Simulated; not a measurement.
# From J_ij to an ordering temperature, by hand: LaTiO3

Given the computed couplings of LaTiO3, work out by hand what they imply, and check the program's own numbers.

Calculated with an electronic-structure code; PBEsol with U = 3 eV on Ti d; plane-wave spin-polarised DFT, collinear, default PAW files, exchange couplings from one run's states.

**What experiment says.**

“Dielectric properties and dynamical conductivity of LaTiO3: From dc to optical frequencies” (2003, arxiv:cond-mat/0307333) reports for LaTiO3, orthorhombic perovskite (floating-zone crystal close to ideal stoichiometry): ordering temperature (Neel temperature) 146 K [depends sensitively on oxygen content; sample is O 2.99].

In doubt: warnings of the run leave room for a lower electronic state (in some of the runs), so energies may not be the lowest and differences between runs may mislead; couplings from runs with rigid moments are approximate, which bears on exchange couplings and what follows from them.

**1. Starting point**

Symmetry: Pnma, No. 62, orthorhombic system. Conventional cell: a = 5.616 Å, b = 7.915 Å, c = 5.634 Å, α = 90.00°, β = 90.00°, γ = 90.00°. Nearest to La lie 9 O at 2.43 to 3.15 Å. Nearest to Ti lie 6 O at 2.03 to 2.06 Å. O has 2 Ti at 2.03 to 2.06 Å and 3 La at 2.45 to 2.77 Å nearest. Nearest to O lie 2 Ti at 2.03 Å and 3 La at 2.43 to 3.15 Å. Farther neighbours and most contacts between anions are not listed.

**2. The couplings**

input.yaml reads:

```yaml
crystal:
  lattice:
    - [5.6156, 0.0, 0.0]
    - [0.0, 7.9145, 0.0]
    - [0.0, 0.0, 5.6336]
  atoms:
    - { symbol: La, position: [0.9543, 0.25, 0.0084] }
    - { symbol: La, position: [0.0457, 0.75, 0.9916] }
    - { symbol: La, position: [0.5457, 0.75, 0.5084] }
    - { symbol: La, position: [0.4543, 0.25, 0.4916] }
    - { symbol: Ti, position: [0.0, 0.0, 0.5], spin: 0.6 }
    - { symbol: Ti, position: [0.0, 0.5, 0.5], spin: -0.6 }
    - { symbol: Ti, position: [0.5, 0.0, 0.0], spin: -0.6 }
    - { symbol: Ti, position: [0.5, 0.5, 0.0], spin: 0.6 }
    - { symbol: O, position: [0.7059, 0.0417, 0.2904] }
    - { symbol: O, position: [0.2941, 0.5417, 0.7096] }
    - { symbol: O, position: [0.7941, 0.9583, 0.7904] }
    - { symbol: O, position: [0.2059, 0.4583, 0.2096] }
    - { symbol: O, position: [0.2941, 0.9583, 0.7096] }
    - { symbol: O, position: [0.7059, 0.4583, 0.2904] }
    - { symbol: O, position: [0.2059, 0.0417, 0.2096] }
    - { symbol: O, position: [0.7941, 0.5417, 0.7904] }
    - { symbol: O, position: [0.5087, 0.25, 0.9201] }
    - { symbol: O, position: [0.4913, 0.75, 0.0799] }
    - { symbol: O, position: [0.9913, 0.75, 0.4201] }
    - { symbol: O, position: [0.0087, 0.25, 0.5799] }
magnetization:
  spin_polarized: true
kpoints:
  mp_grid: { grid: [6, 4, 6] }
  band_path:
    path:
      - [0.0, 0.0, 0.0]
      - [0.5, 0.0, 0.0]
      - [0.5, 0.5, 0.0]
      - [0.0, 0.0, 0.0]
      - [0.0, 0.0, 0.5]
      - [0.5, 0.5, 0.5]
      - [0.0, 0.5, 0.0]
    npoints: 11
hamiltonian:
  xc: pbesol
  hubbard:
    sites: [{ species: Ti, l: d, u_eff: 3.0, starting_ns: occupation_matrices }]
scf:
  occupations: { method: fermi_dirac, width: 0.1 }
  lower_state_search: "off"
output:
  write_bands: true
  eigenstates:
    nscf_kmesh: { grid: [6, 4, 6] }
    top_band: c164
    exchange_couplings: { magnetic: [{ species: Ti }] }
checkpoint:
  read: ground.run
```

Run with:

```sh
$ dft run input.yaml --threads 32 --pin off --max-ram 143360MiB --backend cuda --events-out ev --progress --plain --runs-dir out
```

Numbers of over 12 decimals in the logs are rounded to 6 here.

What it wrote:

```text
[...]
k-point 55 ↓: bands = ["-44.3470", "-44.3470", "-43.6017", "-43.6017", "-20.9414", "-20.9414", "-20.7984", "-20.7984", "-20.6052", "-20.6052", "-20.5544", "-20.5544", "-20.0740", "-20.0740", "-19.4352", "-19.4352", "-18.9006", "-18.9006", "-18.8923", "-18.8923", "-6.2316", "-6.2316", "-6.2267", "-6.2267", "-5.3389", "-5.3389", "-5.3335", "-5.3335", "-4.9633", "-4.9633", "-4.9607", "-4.9607", "-2.5564", "-2.5564", " [...]
Occupation matrices written to <dir>
[key lines of the parts left out:]
SCF converged after 14 iterations
```

It took 51 s on 1 × NVIDIA GB200 with 32 threads of Arm Neoverse V2, shared host; peak memory 6.1 GiB.

This run about the antiferromagnetic state, at constrained moments, gave the couplings below. The convention is E = −Σ J_ij e_i·e_j over ordered pairs of unit vectors, so every pair counts twice and J > 0 favours parallel moments. The Ti atoms that carry the moments see the same couplings, so one of them stands for all; s is +1 for neighbours whose moment is parallel in this state and −1 for opposed ones.

```
distance (Å)  neighbours z   s  J (meV)
        3.96             2  -1    -1.41
        3.98             4  -1    -0.26
        5.61             8  +1    0.141
        5.62             2  +1  -0.0406
        5.63             2  +1   0.0282
        6.87             4  -1  -0.0103
        6.88             4  -1  0.00256
        7.91             2  +1    0.153
        7.95             2  +1    0.301
        7.95             2  +1    0.054
```

Shells beyond 7.95 Å are left out: from this cut on the running sum stays, over the next shells, within 2.5 % of the sum out to 8.9 Å, so closeness to the program's value is partly built in; the exercise shows the formula.

**3. Mean-field temperature**

In mean field each spin sees h = 2 J₀ m along its own direction, with J₀ = Σ z s J (the 2 comes from counting each pair twice). For classical unit spins m = coth x − 1/x with x = h/k_BT, which is x/3 for small x, so order sets in at k_BT = 2 J₀/3.

| distance (Å) | z × s × J | term (meV) | running J₀ (meV) | 2 J₀/3k_B (K) |
| --- | --- | --- | --- | --- |
| 3.96 | 2 × (-1) × (-1.41) | 2.82 | 2.82 | 21.8 |
| 3.98 | 4 × (-1) × (-0.26) | 1.04 | 3.86 | 29.9 |
| 5.61 | 8 × (+1) × (0.141) | 1.13 | 4.99 | 38.6 |
| 5.62 | 2 × (+1) × (-0.0406) | -0.0812 | 4.91 | 38.0 |
| 5.63 | 2 × (+1) × (0.0282) | 0.0564 | 4.96 | 38.4 |
| 6.87 | 4 × (-1) × (-0.0103) | 0.0412 | 5.00 | 38.7 |
| 6.88 | 4 × (-1) × (0.00256) | -0.0102 | 4.99 | 38.6 |
| 7.91 | 2 × (+1) × (0.153) | 0.306 | 5.30 | 41.0 |
| 7.95 | 2 × (+1) × (0.301) | 0.602 | 5.90 | 45.7 |
| 7.95 | 2 × (+1) × (0.054) | 0.108 | 6.01 | 46.5 |

With k_B = 0.08617 meV/K: T = 2 × 6.010 / (3 × 0.08617) = 46.5 K. The program, summing all shells, gives 46.4 K.

**4. Energies of other orders**

The energy of a collinear order is −Σ z s J a spin, with the signs s of that order. Summed by program over every pair out to 8.9 Å, against the free energies of self-consistent runs at a smearing of 0.1 eV (meV a magnetic atom, above «antiferro +−−+»; q in fractions of the reciprocal vectors of the smallest cell):

| typed order | from the couplings | self-consistent | largest moment (μB) |
| --- | --- | --- | --- |
| antiferro q=(0,1/2,0) +−+−−+−+ | 4.44 | 4.49 | 0.62 |
| antiferro ++−− | 7.90 | 8.33 | 0.63 |
| antiferro q=(1/2,0,0) +−+−+−+− | 9.03 | 9.98 | 0.64 |
| ferro ++++ | 7.68 | 10.5 | 0.65 |

**5. Summary of results**

| Quantity | Value |
| --- | --- |
| J₀ from the table | 6.01 meV |
| mean-field temperature by hand | 46.5 K |
| mean-field temperature of the program | 46.4 K |

The table gives J₀ = 6.01 meV and a mean-field temperature of 46.5 K, 0.27 % from the program's value. Summed by distance, the neighbours at 3.96 Å support the order most, with 2.82 meV. The couplings miss the energies of the other orders by up to 27 %; leaving out the last 1 Å of pairs moves the sums by up to 1.40 meV. Fluctuations lower the estimate: 34.5 K by Tyablikov, against 46.4 K in mean field. Possible causes of the miss against experiment: the U used is a customary value (see the range over U); classical spins order lower than quantum ones.

To bear in mind: The temperatures are classical; the common factor (S+1)/S = 3 would raise each of them, so which level comes nearest to experiment can rest on a cancellation. In sibling runs with other settings (the kind of rotation, the functional, the Hubbard U and Hund's J; 4 of 6 at rigid moments) the mean-field temperature, where this order stays the lowest by its couplings, runs from 37.9 to 80.5 K; it is not, or not firmly, in 1 (U = 1.8 eV on Ti d). This exercise is set only for crystals whose listed pairs give the program's mean-field value within 4 %, so that agreement is no test of the method. Temperatures are for classical spins of fixed length. The cell is a database entry; whether it is the phase that this substance takes at low temperature was not checked, so the results belong to this structure alone. The program's own search for lower states was off in the run that this rests on.

Comparison with the measured values:

```
                quantity  measured  mean field, by hand     Tyablikov
ordering temperature (K)       146         46 (-68.2 %)  34 (-76.4 %)
```

Measured values from arxiv:cond-mat/0307333 (2003).

**Verdict.** For the ordering temperature, of the levels listed nearest comes mean field, by hand (-68.2 %) and farthest Tyablikov (-76.4 %). No cell relaxation is part of this session.

[Logs and program files are shortened in this print: banners, set-up blocks, solver, clock and traceback lines can be left out without a mark of their own.]

[Logs are printed without paths, hosts, clocks, repeated set-up lines and the standing remarks that a program may print on its own settings, such as how far it seeks lower states.]

[Hosts, paths, dates, database ids (printed as entryN), source tags and the programs' standing remarks are cut or masked in the printed files.]

[Where a cell is said to come from a database of computed structures, the database is the Materials Project.]
